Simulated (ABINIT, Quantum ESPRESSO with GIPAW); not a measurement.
# Shielding of ⁷Li in LiF from the orbital moment induced by a nuclear dipole

The resonance frequency of ⁷Li helps to identify lithium compounds, and a computed shielding links that frequency to a crystal structure. The usual calculation applies a magnetic field and finds the currents it induces. The converse one applies no field: it places a magnetic dipole on the nucleus and finds the orbital moment of the electrons. This page shows why the second route gives the same quantity and works it for rock-salt LiF, where each lithium has six fluorine neighbours at 2.01 Å. The first attempt contains an error, which is found and corrected further on.

## One energy, two derivatives

To lowest order, the energy that couples a nuclear moment $\mathbf m$ to an external field $\mathbf B$ is bilinear in the two:

$$E=-\mathbf m\cdot(1-\sigma)\cdot\mathbf B .$$

Its derivative with respect to the nuclear moment gives the field at the nucleus,

$$-\frac{\partial E}{\partial\mathbf m}=(1-\sigma)\mathbf B,\qquad \mathbf B_{ind}=-\sigma\mathbf B .$$

This is the direct view: $\mathbf B_{ind}$ is the field of the currents that $\mathbf B$ induces. The derivative with respect to the field gives the total moment,

$$-\frac{\partial E}{\partial\mathbf B}=\mathbf m-\sigma^{T}\mathbf m,\qquad \mathbf M_{orb}=-\sigma^{T}\mathbf m .$$

The electrons therefore carry the second part. Since the order of differentiation doesn't matter, both views contain the same tensor.

In a crystal, $\mathbf M_{orb}$ is the moment per cell. It can't be taken directly from $\mathbf r\times\mathbf p$, because the position operator is ill-defined for extended Bloch states. The modern theory of orbital magnetisation replaces it by a k-space formula with Berry-phase terms. The form used here requires vanishing Chern numbers, which holds for this ordinary insulator.

The dipole is repeated in every cell. In linear response the moments simply add, so no supercell is needed to isolate one dipole; the convergence is carried by the k mesh.

Three dipole directions give the full tensor for one nucleus, whereas three field directions in the direct method give the tensors of all nuclei. The lithium site in LiF is cubic, so its tensor is a single number and one dipole direction suffices.

## Assembling the shielding

The contributions to the moment below are already expressed as shielding along the dipole. The starting structure for one or more of the runs came from the Crystallography Open Database.

| quantity | symbol | value | unit | origin |
| --- | --- | --- | --- | --- |
| Berry-phase term, conduction-conduction part, as shielding along the dipole | $t_1$ | 25.997 | ppm | computed [1] |
| Berry-phase term, first valence-valence part, as shielding along the dipole | $t_2$ | 0.360 | ppm | computed [1] |
| second valence-valence part, as shielding along the dipole | $t_3$ | −0.108 | ppm | computed [1] |
| non-local term, as shielding along the dipole | $t_4$ | −13.260 | ppm | computed [1] |
| on-site angular momentum term, as shielding along the dipole | $t_5$ | −0.811 | ppm | computed [1] |
| on-site diamagnetic term, as shielding along the dipole | $t_6$ | 69.476 | ppm | computed [1] |
| core (Lamb) term, as shielding along the dipole | $t_7$ | 0 | ppm | computed [1] |
| g factor of ⁷Li | $g_N$ | 2.1710 | – | tabulated nuclear g factor |
| magnetic field | $B_0$ | 11.75 | T | chosen condition |

[1] Computed: ABINIT, PBE, k mesh 5×5×5 with four shifts, PAW, orbital magnetisation with a nuclear dipole, non-relativistic dipole terms.

Constants: $h$ = 6.6261×10⁻³⁴ J s; $\mu_N$ = 5.0508×10⁻²⁷ J/T.

The Berry-phase and non-local terms add to

$$\sigma_{it}=t_1+t_2+t_3+t_4=25.997+0.360-0.108-13.260=12.99\ \text{ppm}.$$

The on-site terms give

$$\sigma_{on}=t_5+t_6=-0.811+69.476\approx 68.66\ \text{ppm}.$$

Together they make

$$\sigma_{val}=\sigma_{it}+\sigma_{on}=12.99+68.66=81.65\ \text{ppm}.$$

The core term is zero because the lithium 1s electrons are treated as valence electrons. Hence

$$\sigma=\sigma_{val}+t_7=81.65+0=81.65\ \text{ppm}.$$

The separate terms depend on gauge and dataset, so only their sum has physical meaning. Their sizes still show how numerical errors are passed on. The largest term compares with the sum as

$$R=\frac{|t_6|}{|\sigma_{val}|}=\frac{69.476}{81.65}=0.85 .$$

An error of one per cent in $t_6$ would thus change the total by a little under one per cent. The result is not a small remainder of much larger terms.

## The field at the nucleus

In a field of 11.75 T, with $10^3$ converting tesla to millitesla, the induced field is

$$B_{ind}=81.65\times10^{-6}\times11.75\times10^{3}=0.959\ \text{mT}.$$

On this result the nucleus feels slightly more than the applied field, and its resonance should lie above that of a bare nucleus.

That contradicts Lenz's rule, by which the induced diamagnetic current opposes the applied field. It also contradicts the energy expression, where a positive $\sigma$ reduces the field to $(1-\sigma)B_0$. The fault is in the numerical line: the minus sign in $B_{ind}=-\sigma B_0$ was lost when the numbers were put in. The shielding itself is unaffected. The correct value is

$$B_{ind}=-81.65\times10^{-6}\times11.75\times10^{3}=-0.959\ \text{mT}.$$

The resonance is therefore lowered. For the bare nucleus the frequency would be

$$\frac{|g_N|\mu_N B_0}{h}=\frac{2.1710\times5.0508\times10^{-27}\times11.75}{6.6261\times10^{-34}}=1.944\times10^{8}\ \text{Hz},$$

and the lowering, with $10^{-3}$ converting hertz to kilohertz, is

$$\Delta\nu=1.944\times10^{8}\times81.65\times10^{-6}\times10^{-3}=15.9\ \text{kHz}.$$

## Against direct linear response

The reference is another calculation, not a measurement. It uses the same PBE functional but applies the field directly, through GIPAW linear response.

| quantity | estimate | reference | unit | estimate less reference |
| --- | --- | --- | --- | --- |
| total shielding along the dipole | 81.650 | 81.132 (a) | ppm | +0.52 (+0.6 %) |

(a) Full calculation: Quantum ESPRESSO with GIPAW, PBE, k mesh 11×11×11, GIPAW linear response, without the macroscopic shape term, scalar-relativistic, positions as given in the measured cell.

The converse result is higher by 0.52 ppm, or 0.6 %. This supports the equality of the two routes and their implementation; it doesn't test PBE, which both share.

Relativity is an unlikely cause of the difference. The converse run uses non-relativistic dipole terms, but for lithium the natural scale of the correction, $(Z\alpha)^2$ with $\alpha$ the fine-structure constant, is roughly 0.05 %, about a tenth of what is needed. The k mesh is also a weak candidate, since electronic correlations in a wide-gap insulator are short-ranged and the converse mesh has four shifts. The more likely causes, though this remains a conjecture, are the different datasets, through the completeness of their partial waves near the nucleus, and the lower plane-wave cutoff of the converse run. The two totals can't separate these causes or fix their signs.

For assigning spectra, half a ppm is not negligible: ⁷Li shifts among diamagnetic salts span only a few ppm. A shift should therefore be formed from two shieldings computed by the same route with the same lithium dataset, so that much of any common error near the nucleus cancels.

A larger limit concerns the absolute value. Both calculations omit the uniform part of the induced field, which depends on the sample's shape. It vanishes for a thin plate perpendicular to the field, because the normal component of $\mathbf B$ is continuous across the surface; the induced field and frequency lowering above apply to that case. For other shapes it is a fraction of $\mu_0M$, where $M$ is the sample's magnetisation. In ionic diamagnets $\mu_0M/B_0$ is roughly $-10^{-5}$, so the omitted part can raise the shielding by several ppm. That exceeds the difference between the programs, but it can't explain it, since both leave it out.

Wall times in the study that this comes from, which may hold more runs than are used here (PBE, LiF, 2 atoms), on shared hosts:

| program | run | k-mesh | cutoff | hardware | wall time |
| --- | --- | --- | --- | --- | --- |
| Quantum ESPRESSO | SCF | 11×11×11 | 55 Ry | 4 MPI ranks of Intel Xeon at 2.70GHz | 6.2 s |
| Quantum ESPRESSO's gipaw.x | NMR shieldings | 11×11×11 | 55 Ry | 4 MPI ranks of Intel Xeon at 2.70GHz | 44 s |

Each time is that of one step. Some steps read the files of earlier runs, which need not all be listed here.

[This study's Quantum ESPRESSO runs used a patched development version (8.0dev).]
